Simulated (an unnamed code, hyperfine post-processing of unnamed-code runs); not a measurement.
# From spin density to shift: 133Cs in CsEuCl3

A spin-polarised calculation (DFT, PBEsol+U, plane-wave PAW, default files (PAW set soft_2), collinear spin, scalar-relativistic; the unnamed code) with all Eu moments parallel (S = 3.5 each) puts a spin density ρ↑ − ρ↓ of 0.02381 e/Å³, counted along the moments, at one Cs nucleus (8 Eu through links of 90° (24)). Take g = 2, spin-only moments and Θ = 0 K (a pure Curie law); γ/2π of 133Cs is 5.6234 MHz/T.

**Task.** Find the contact field, the hyperfine constant and the contact shift at 320 K and 380 K, supposing that the crystal is a paramagnet with these local moments at both.

1. A spin density ρ_s carries a moment density μB ρ_s, and the contact field is B_c = (2μ₀/3) μB ρ_s. For 1 e/Å³ that is 7.769 T, so B_c = 0.185 T.

2. With H = A S·I summed over the ions, A = γB_c/(2πS) = 5.6234 × 0.185 / 3.5 = 0.297 MHz.

3. In a field B0 the paramagnet reaches only a fraction of saturation, M/M_sat = g μB (S + 1) B0 / [3 k_B (T − Θ)]. At 320 K this is 6.2973e-03 per tesla, or 2.96 % at 4.7 T.

4. The shift is that fraction of B_c over B0, so B0 drops out: δ = 0.185 × 6.2973e-03 × 10⁶ = 1170 ppm at 320 K.

5. At 380 K it scales by (320 − Θ)/(380 − Θ) = 0.842, to 981 ppm.

6. The sign says that the spin at the nucleus is parallel to the Eu moments, as where half-filled orbitals delocalise onto the site. Over this level and the 2 others of the session's ladder with the same moment and an open gap (any hybrids aside), the field runs from 0.185 to 0.266 T. Orbital and pseudocontact parts are not included.

The run (unnamed code, SCF and fields at the nuclei, PBEsol+U, spin-polarised, CsEuCl3, 10 atoms, k-mesh 2×4×4, cutoff 420 eV) took 24 s on 4 threads of Arm Neoverse V2, shared host.

[Hosts, paths, dates, database ids (printed as entryN), source tags and the programs' standing remarks are cut or masked in the printed files.]
